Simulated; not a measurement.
GaAs (F-43m), computed twice by G0W0.

Symmetry: F-43m, No. 216, cubic system. Conventional cell: a = 5.654 Å, b = 5.654 Å, c = 5.654 Å, α = 90.00°, β = 90.00°, γ = 90.00°. Nearest to Ga lie 4 As at 2.45 Å. As has 4 Ga at 2.45 Å nearest. Farther neighbours are not listed.

```xyz
2
Lattice="0.0000 2.8268 2.8268 2.8268 0.0000 2.8268 2.8268 2.8268 0.0000" Properties=species:S:1:pos:R:3 pbc="T T T"
Ga    0.0000    0.0000    0.0000
As    1.4134    1.4134    1.4134
```

The cell and positions come from the Crystallography Open Database and are kept as given unless a step says otherwise.

The first (start PBE+U(Ga-d,1), 6×6×6 mesh, 188 empty bands, screening to 150 eV, PAW set soft_1 files; 1 × NVIDIA H100 80GB HBM3 (shared by 6 runs) with 3 threads of AMD EPYC 7R13 (Zen 3), shared host) gave, on its mesh: starting gap 0.52 eV, G0W0 gap 1.24 eV, RPA ε∞ (mean) 49.30, 22 s.

**Question.** The second changes start from PBE+U(Ga-d,1) to PBE+U(Ga-d,2). What does it give?

It gave: starting gap 0.52 eV, G0W0 gap 1.24 eV, RPA ε∞ (mean) 48.53, 15 s. The G0W0 gap moves by +0.005 eV, +0.004 eV from the start and +0.001 eV from the correction. Σc changes by −0.01 eV at the valence top and +0.001 eV at the conduction bottom, and Σx − Vxc between them by −0.01 eV.

Limits: not at the basis limit; mesh may overstate the screening; no spin-orbit coupling; coarse k mesh.

[Paths, hosts, dates, memory and timing lines, banners, echoed tables and standing remarks are left out of the program output.]

[Logs are printed without paths, hosts, clocks, repeated set-up lines and the standing remarks that a program may print on its own settings, such as how far it seeks lower states.]

[Runs of the session that timed out or met a known fault of the program may be left out.]

[Cells called generated may have been cut or substituted from an entry of the Crystallography Open Database or the Materials Project.]

[Hosts, paths, dates, database ids (printed as entryN), source tags and the programs' standing remarks are cut or masked in the printed files.]
